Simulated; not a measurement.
# Bands by layer and vacuum level of monolayer T-CdI2, part 2 of 2

How far below the vacuum do the levels of monolayer T-CdI2 lie, and where along the normal do they sit?

DFT, PBEsol, plane-wave PAW, default files, scalar-relativistic (the session's first sound run).

So far, gap on the k-mesh (eV): step 2 (relaxing the atoms) 2.51.

## Step 3: Bands by layer (continued)

Regions along c: top from 10.5 to 14.9 Å, middle from 8.6 to 9.8 Å.

States with weight above 0.08 nearest the zero at K of the zone, within the window kept, -3.9 to 6.4 eV (levels that the program groups as degenerate share a row):

```csv
E (eV),"weight, total","weight, top","weight, middle"
-3.78,1.00,0.22,0.25
-2.39,2.00,0.56,0.39
-2.06,1.00,0.36,0.03
-0.56,2.00,0.64,0.27
3.22,1.00,0.27,0.28
6.22,2.00,0.49,0.65
```

States with weight above 0.08 nearest the zero at Γ of the zone, within the window kept, -3.9 to 6.4 eV (levels that the program groups as degenerate share a row):

```csv
E (eV),"weight, total","weight, top","weight, middle"
-3.31,1.00,0.24,0.29
-0.80,1.00,0.30,0.12
-0.31,2.00,0.71,0.11
0.00,2.00,0.71,0.18
2.93,1.00,0.23,0.22
4.40,1.00,0.27,0.13
6.00,1.00,0.23,0.03
6.07,1.00,0.35,0.03
6.23,2.00,0.34,0.69
```

States with weight above 0.08 nearest the zero at M of the zone, within the window kept, -3.9 to 6.4 eV (levels that the program groups as degenerate share a row):

```csv
E (eV),"weight, total","weight, top","weight, middle"
-3.90,1.00,0.23,0.25
-2.95,1.00,0.31,0.14
-1.52,1.00,0.30,0.17
-1.41,1.00,0.31,0.12
-0.42,1.00,0.29,0.16
-0.18,1.00,0.38,0.06
2.51,1.00,0.24,0.28
5.08,1.00,0.28,0.15
6.30,1.00,0.30,0.19
```

The largest force component on a free atom is 0.043 eV/Å, a little over the usual target of 0.03 eV/Å.

## Step 4: With spin–orbit coupling

This step: DFT, PBEsol, plane-wave PAW, default files, with spin-orbit coupling.

Spin–orbit coupling splits and shifts levels of heavy atoms, so the bands are solved again with spinors.

input.yaml

```yaml
crystal:
  lattice:
    - [4.2440000002, 0.0, 0.0]
    - [-2.1220000001, 3.6754118138, 0.0]
    - [0.0, 0.0, 18.4185256]
  atoms:
    - { symbol: I, position: [0.3333333333, 0.6666666667, 0.5913984193] }
    - { symbol: Cd, position: [0.0, 0.0, 0.5] }
    - { symbol: I, position: [0.6666666667, 0.3333333333, 0.4086015807] }
kpoints:
  mp_grid: { grid: [6, 6, 1] }
  band_path:
    path:
      - [0.3333333333333, 0.3333333333333, 0.0]
      - [0.0, 0.0, 0.0]
      - [0.5, 0.0, 0.0]
      - [0.3333333333333, 0.3333333333333, 0.0]
    npoints: 20
scf:
  occupations: { method: fermi_dirac, width: 0.02 }
  n_extra_bands: 16
hamiltonian:
  xc: pbesol
  pseudopotentials: { kind: paw_fr }
output:
  forces: true
  write_potential: true
  volumetric_format: []
  fatbands: true
magnetization:
  noncollinear: true
  spin_orbit: true
```

Run with:

```bash
$ dft run input.yaml --threads 4 --pin off --max-ram 10240MiB --backend cpu --events-out ev --progress --plain --runs-dir out
```

The job ended after 55 s (4 threads of Intel Xeon Platinum 8488C (Sapphire Rapids), shared host; peak memory 1.9 GiB; 3.6 min of CPU time).

Numbers from this step:

```
free energy                                                         : -23058.8899 eV
Fermi energy                                                        : -0.2942 eV
gap on the k-mesh                                                   : 2.182 eV
gap on the path                                                     : 2.182 eV
least direct gap on the path                                        : 2.486 eV
valence top on path                                                 : 0 eV
ionisation potential, upper face                                    : 5.988 eV
upper vacuum level less the lowest empty level (Kohn–Sham affinity) : 3.807 eV
ionisation potential, lower face                                    : 5.988 eV
```

The electronic bands at the labelled points (eV, zero at the valence-band maximum; v1 is the highest filled band, c1 the lowest empty one):

```csv
point,v4,v3,v2,v1,c1,c2
K,-0.95,-0.95,-0.78,-0.78,2.88,2.88
halfway,-0.85,-0.85,-0.50,-0.50,3.11,3.11
Γ,-0.29,-0.29,0.00,0.00,2.60,2.60
halfway,-0.93,-0.93,-0.27,-0.27,2.97,2.97
M,-1.03,-1.03,-0.30,-0.30,2.18,2.18
halfway,-1.02,-1.02,-0.58,-0.58,2.64,2.64
K,-0.95,-0.95,-0.78,-0.78,2.88,2.88
```

Side by side:

```csv
quantity,this run,base run,difference
"ionisation potential, upper face (eV)",5.9882,6.3453,-0.357
upper vacuum level less the lowest empty level (Kohn–Sham affinity) (eV),3.8065,3.8394,-0.0329
gap on the k-mesh (eV),2.1817,2.5059,-0.324
```

One result that differs is the gap on the k-mesh, 2.18 eV against 2.51 eV.

## Step 5: Other settings

This step: DFT, PBEsol, plane-wave PAW, default files, with spin-orbit coupling; changed: hamiltonian.pseudopotentials = {"kind": "paw_fr"}, magnetization = {"noncollinear": true, "spin_orbit": true}, scf.convergence.dr2_threshold = 1e-05, scf.algorithm = "density_mixing".

Other settings are tried.

input.yaml, the sections that differ from step 4:

```yaml
kpoints:
  mp_grid: { grid: [6, 6, 1] }
scf:
  occupations: { method: fermi_dirac, width: 0.02 }
  n_extra_bands: 8
  convergence: { dr2_threshold: 1.0e-05 }
  algorithm: density_mixing
output:
  forces: true
  write_potential: true
  volumetric_format: []
  dos:
    projected: true
    de: 0.05
    e_range: [-30, 12]
    method: { smearing: { sigma: 0.12, scheme: gaussian } }
# crystal, hamiltonian, magnetization: as in step 4
```

Elapsed: 5.3 s, on 4 threads; peak memory 1.3 GiB.

Residual by cycle:

cycle, log10 residual and a bar from the least value:
```
        1        0.0 ##############################
        2       -0.6 ###########################
        3       -1.8 #####################
        4       -3.1 ##############
        5       -4.2 #########
        6       -5.9
```

The run finished with changed settings (hamiltonian.pseudopotentials = {"kind": "paw_fr"}, magnetization, scf.convergence.dr2_threshold = 1e-05 and scf.algorithm = "density_mixing"); it serves as a test.

Side by side:

```csv
quantity,this run,sound run,difference
Fermi energy (eV),-0.29531,-0.46577,0.170
gap on the k-mesh (eV),2.1815,2.5059,-0.324
share of occupied states in no projected shell (of the occupied states in the window),0.0097,0.0096,1.0e-4
"ionisation potential, upper face (eV)",5.9897,6.3453,-0.356
upper vacuum level less the lowest empty level (Kohn–Sham affinity) (eV),3.8082,3.8394,-0.0312
"ionisation potential, lower face (eV)",5.9897,6.3453,-0.356
```

The two runs differ clearly in the gap on the k-mesh: 2.18 eV against 2.51 eV.

## Step 6: What came out

- ionisation potential: 6.35 eV
- electron affinity (Kohn–Sham): 3.84 eV

The valence top of monolayer T-CdI2 lies 6.35 eV below the vacuum and the lowest empty level 3.84 eV without spin–orbit coupling (5.99 and 3.81 eV with it). The gap on the path is indirect, from a point between Γ and M to M; with spin–orbit coupling it is indirect, from Γ to M, 2.18 eV. At 21.2 eV the valence spectrum has its highest listed peaks within 9.95 eV at 0.5 eV (I 5p), 1.5 eV (I 5p), 2.6 eV (I 5p) and 7.3 eV (Cd 4d). At 1486.7 eV the valence spectrum has its highest listed peak within 13 eV at 7.3 eV (Cd 4d). The shell named is the one with most of the intensity, cross sections included, not always the one with most states there. In the main run, from 1486.7 eV towards hard X-rays the I 5s share grows by 15 points, as its cross section falls more slowly with photon energy than those of the shells it gains on. With spin-orbit coupling on, the ionisation potential moves from 6.35 to 5.99 eV. The in-plane lattice is the parent's, not this functional's own, and band edges are sensitive to such strain. Semilocal functionals put filled localised shells such as Cd 4d too near the top of the filled states. The affinity uses the Kohn–Sham gap, which is too small, so the true affinity is lower and the true ionisation potential usually higher.

[Logs are printed without paths, hosts, clocks, repeated set-up lines and the standing remarks that a program may print on its own settings, such as how far it seeks lower states.]

[Hosts, paths, dates, database ids (printed as entryN), source tags and the programs' standing remarks are cut or masked in the printed files.]

[Maps of the electrostatic potential energy from the program leave out the sawtooth potential of an applied field or a dipole correction, so their vacuum need not be flat; work functions include it.]
